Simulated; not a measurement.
# Polarisability and absorbance of two-dimensional MoI2O2 (model structure)

Wanted: the polarisability per area and the absorbance of a MoI2O2 (model structure) sheet. The structure is a model built here, which may or may not match a known phase.

Calculated with an electronic-structure code; DFT, PBE, plane-wave PAW, default files, scalar-relativistic, independent-particle optical response without local fields.

Most raw output is cut from this account.

## 1. Starting point

The cell holds 5 atoms: 2 I, 1 Mo and 2 O. Its edges and angles: a = 3.701 Å, b = 3.856 Å, c = 34.355 Å, α = 90.0°, β = 90.0°, γ = 90.0°. All W replaced by Mo in a single layer of WI2O2. Vacuum lies along c. The height across the vacuum is the one that the program set for its solve, not the one typed.

## 2. Relaxation

The structure was built or cut out here, so it is relaxed before any spectrum is computed.

This step: DFT, PBE, plane-wave PAW, default files, scalar-relativistic, relaxation.

Contents of input.yaml:

```yaml
crystal:
  lattice:
    - [3.70121734, 0.0, 0.0]
    - [0.0, 3.85574741, 0.0]
    - [0.0, 0.0, 21.34500075]
  atoms:
    - { symbol: I, position: [0.0, 0.0, 0.62362897] }
    - { symbol: I, position: [0.0, 0.0, 0.37637103] }
    - { symbol: Mo, position: [0.0, 0.0, 0.5] }
    - { symbol: O, position: [0.5, 0.0, 0.5] }
    - { symbol: O, position: [0.0, 0.5, 0.5] }
  periodic: [true, true, false]
kpoints:
  mp_grid: { grid: [7, 7, 1] }
scf:
  occupations: { method: fermi_dirac, width: 0.05 }
hamiltonian:
  xc: pbe
  pseudopotentials: { kind: paw }
output:
  forces: true
  stress: true
relax:
  f_tol: 0.02
  max_steps: 50
  cell: {}
```

Started as:

```bash
dft run input.yaml --threads 4 --pin off --max-ram 8192MiB --backend cpu --events-out ev --progress --plain --runs-dir out
```

Wall time 29 s (4 threads of Arm Neoverse V2, shared host); peak memory 0.95 GiB; 1.8 min of CPU time.

With the open boundary the program solves in a cell lengthened to 34.4 Å along the normal; volumes below are of that cell.

The steps of the relaxation:

| step | energy less that of the first step (eV) | largest force component (eV/Å) | volume (Å³) |
| --- | --- | --- | --- |
| 1 | 0.0000 | 1.0092 | 490.29 |
| 2 | -0.1239 | 0.5290 | 496.06 |
| 3 | -0.1745 | 0.1548 | 495.93 |
| 4 | -0.1788 | 0.0023 | 496.92 |
| 5 | -0.1792 | 0.0005 | 496.10 |
| 6* | -0.1823 | 0.0005 | 496.10 |
| 7 | -0.1823 | 0.0000 | 496.35 |
| 8* | -0.1823 | 0.0000 | 496.35 |

Relaxation steps marked * repeat the geometry before them on a plane-wave basis chosen anew for their cell, so energy and pressure can jump there.

Forces are held to the 8 operations that the run works with; a distortion that breaks them can't arise in this run.

| cell as run | before | after | change |
| --- | --- | --- | --- |
| a (Å) | 3.701 | 3.801 | +2.7 % |
| b (Å) | 3.856 | 3.801 | -1.4 % |

The atoms that moved most (Å, along periodic axes as changes of fractional coordinates times the final cell, across vacuum about the mean position):

| atom | dx | dy | dz | length |
| --- | --- | --- | --- | --- |
| I2 | 0.000 | 0.000 | -0.100 | 0.100 |
| I1 | 0.000 | 0.000 | 0.100 | 0.100 |

The relaxation ends with a largest force component of 4.4e-5 eV/Å.

## 3. Ground state and bands

The self-consistent density comes first; it also tells whether there is a gap, which decides the occupations and the need for a Drude term.

This step: DFT, PBE, plane-wave PAW, default files, scalar-relativistic, ground state.

The cell differs from the one that the last finished run ended in (c 34.355 → 20.480 Å).

Contents of input.yaml:

```yaml
crystal:
  lattice:
    - [3.800933724, 0.0, 0.0]
    - [0.0, 3.8010304991, 0.0]
    - [0.0, 0.0, 20.48]
  atoms:
    - { symbol: I, position: [0.0, 0.0, 0.6337384332] }
    - { symbol: I, position: [0.0, 0.0, 0.3662615668] }
    - { symbol: Mo, position: [0.0, 0.0, 0.5] }
    - { symbol: O, position: [0.5, 0.0, 0.5] }
    - { symbol: O, position: [0.0, 0.5, 0.5] }
kpoints:
  mp_grid: { grid: [7, 7, 1] }
  band_path:
    path:
      - [0.0, 0.0, 0.0]
      - [0.5, 0.0, 0.0]
      - [0.5, 0.5, 0.0]
      - [0.0, 0.5, 0.0]
      - [0.0, 0.0, 0.0]
      - [0.5, 0.5, 0.0]
    npoints: 12
scf:
  occupations: { method: fermi_dirac, width: 0.05 }
  n_extra_bands: 9
hamiltonian:
  xc: pbe
  pseudopotentials: { kind: paw }
output:
  forces: true
  stress: true
  populations: true
  write_bands: true
```

It took 5.7 s on 4 threads; peak memory 0.79 GiB.

Numbers from this step:

* free energy: -21117.4104 eV
* Fermi energy: -0.3331 eV
* electrons: 60
* symmetry operations: 8
* gap on the path: 0 eV

There are states at the Fermi level within the smearing, so the occupations stay smeared and the carriers get a Drude term.

Electronic bands along the path, in eV, zero at the Fermi level; # counts the bands kept:

| point | #11 | #12 | #13 | #14 | #15 | #16 | #17 | #18 |
| --- | --- | --- | --- | --- | --- | --- | --- | --- |
| Γ | -1.67 | -1.62 | -0.83 | -0.29 | -0.29 | 0.44 | 0.44 | 1.85 |
| halfway | -1.83 | -1.59 | -1.40 | -0.14 | 0.56 | 0.90 | 0.96 | 2.13 |
| X | -2.52 | -1.55 | -1.51 | 0.04 | 0.69 | 2.20 | 2.27 | 2.33 |
| halfway | -1.97 | -1.94 | -1.42 | -1.07 | 0.97 | 2.21 | 2.69 | 3.02 |
| S | -2.06 | -2.06 | -1.75 | -1.35 | 2.23 | 2.23 | 3.36 | 3.38 |
| halfway | -1.97 | -1.94 | -1.42 | -1.07 | 0.97 | 2.21 | 2.69 | 3.02 |
| Y | -2.52 | -1.55 | -1.51 | 0.04 | 0.69 | 2.20 | 2.27 | 2.33 |
| halfway | -1.83 | -1.59 | -1.40 | -0.14 | 0.56 | 0.90 | 0.96 | 2.13 |
| Γ | -1.67 | -1.62 | -0.83 | -0.29 | -0.29 | 0.44 | 0.44 | 1.85 |
| halfway | -1.72 | -1.57 | -1.31 | -1.25 | 0.88 | 0.99 | 1.70 | 2.70 |
| S | -2.06 | -2.06 | -1.75 | -1.35 | 2.23 | 2.23 | 3.36 | 3.38 |

## 4. Spectrum

With the density converged, the vertical transitions are summed over the zone.

This step: DFT, PBE, plane-wave PAW, default files, scalar-relativistic, independent-particle optical response without local fields.

input.yaml, the sections that differ from step 3:

```yaml
kpoints:
  mp_grid: { grid: [9, 9, 1] }
scf:
  occupations: { method: fermi_dirac, width: 0.1 }
output:
  optics:
    e_range: [0, 10]
    de: 0.05
    sigma: 0.1
    drude_damping: 0.05
    nscf_kmesh: { grid: [14, 14, 1] }
    bands: { spectra_wanted_up_to: 10 }
# crystal, hamiltonian: as in step 3
```

The job ended after 89 s (4 threads; peak memory 2.1 GiB; 5.6 min of CPU time).

Read-outs, printed or worked out from the files:

| Item | Value |
| --- | --- |
| strongest absorbance peak | 1.312 eV |
| peak absorbance | 30.03 % |
| bands summed | 77 |
| spectra valid up to | 16.65 eV |
| program's estimate of the k-sum error in Im epsilon | 0.23 % |
| electrons in the f-sum | 29.80 |

The absorbance of the free sheet, E ∥ x or y has structure finer than the step of the table below, so its rows give means over 0.5 eV, whole bins alone (the curve runs from 0.3 to 10 eV). Peaks (eV: height): 1.30: 29.9, 8.30: 18.0.

Absorbance of the free sheet, E ∥ x or y against photon energy; means over each step:

| photon energy (eV) | absorbance of the free sheet, E ∥ x or y (%) |
| --- | --- |
| 1.0 | 4.35 |
| 1.5 | 18.3 |
| 2.0 | 4.53 |
| 2.5 | 3.33 |
| 3.0 | 3.13 |
| 3.5 | 3.41 |
| 4.0 | 4.03 |
| 4.5 | 5.18 |
| 5.0 | 2.93 |
| 5.5 | 4.41 |
| 6.0 | 4.97 |
| 6.5 | 4.14 |
| 7.0 | 5.66 |
| 7.5 | 10.1 |
| 8.0 | 15.7 |
| 8.5 | 16.7 |
| 9.0 | 15.5 |
| 9.5 | 16.6 |

The Im polarisability per area, E ∥ x or y has structure finer than the step of the table below, so its rows give means over 0.25 eV, whole bins alone (the curve runs from 0.3 to 10 eV). Peaks (eV: height): 1.300: 54.2.

Im polarisability per area, E ∥ x or y against photon energy; means over each step:

| photon energy (eV) | Im polarisability per area, E ∥ x or y (Å) |
| --- | --- |
| 0.50 | 2.77 |
| 0.75 | 0.826 |
| 1.00 | 1.61 |
| 1.25 | 37.2 |
| 1.50 | 24.1 |
| 1.75 | 8.14 |
| 2.00 | 3.49 |
| 2.25 | 2.31 |
| 2.50 | 2.21 |
| 2.75 | 1.87 |
| 3.00 | 1.69 |
| 3.25 | 1.60 |
| 3.50 | 1.59 |
| 3.75 | 1.56 |
| 4.00 | 1.62 |
| 4.25 | 1.90 |
| 4.50 | 2.02 |
| 4.75 | 1.36 |
| 5.00 | 0.899 |
| 5.25 | 0.901 |
| 5.50 | 1.26 |
| 5.75 | 1.71 |
| 6.00 | 1.34 |
| 6.25 | 1.20 |
| 6.50 | 1.05 |
| 6.75 | 0.885 |
| 7.00 | 1.19 |
| 7.25 | 2.36 |
| 7.50 | 2.29 |
| 7.75 | 2.60 |
| 8.00 | 3.97 |
| 8.25 | 4.12 |
| 8.50 | 3.76 |
| 8.75 | 3.29 |
| 9.00 | 3.32 |
| 9.25 | 3.21 |
| 9.50 | 3.38 |
| 9.75 | 3.22 |

The Re polarisability per area, E ∥ x or y by photon energy:

| photon energy (eV) | Re polarisability per area, E ∥ x or y (Å) |
| --- | --- |
| 0.5 | -5.90 |
| 1.0 | 18.0 |
| 1.5 | -17.5 |
| 2.0 | -6.95 |
| 2.5 | -2.41 |
| 3.0 | -0.900 |
| 3.5 | -0.0896 |
| 4.0 | 0.461 |
| 4.5 | 0.200 |
| 5.0 | 0.415 |
| 5.5 | 1.35 |
| 6.0 | 0.882 |
| 6.5 | 1.16 |
| 7.0 | 2.44 |
| 7.5 | 1.93 |
| 8.0 | 2.13 |
| 8.5 | 0.262 |
| 9.0 | -0.164 |
| 9.5 | -0.587 |
| 10.0 | -1.30 |

## 5. What came out

| Property | Result |
| --- | --- |
| gap on the path | 0 eV |
| strongest absorbance peak | 1.31 eV |
| peak absorbance | 30.0 % |

**Reading.** At this level (PBE, independent particles) the MoI2O2 sheet is metallic or nearly so and absorbs 3.1 % of green light at normal incidence. In the base run the highest peak of the absorbance, the carriers’ rise at the lowest energies apart, is 30.0 % of normally incident light, at 1.31 eV (E ∥ x, up to 10 eV). The carriers' damping of 0.05 eV is typed, not computed; it shapes the response at the lowest energies. The run has no spin polarisation; magnetic order or correlation, untested here, could change the spectrum. Spin-orbit coupling is left out although heavy atoms are present. In the base run the cell is 20.5 Å high, and the in-plane polarisability is (ε − 1) times that height over 4π; a run in another cell uses its own height. The Fermi-Dirac width of 0.1 eV acts as an electron temperature of 1200 K in the carriers' term.

[Logs are printed without paths, hosts, clocks, repeated set-up lines and the standing remarks that a program may print on its own settings, such as how far it seeks lower states.]

[Hosts, paths, dates, database ids (printed as entryN), source tags and the programs' standing remarks are cut or masked in the printed files.]
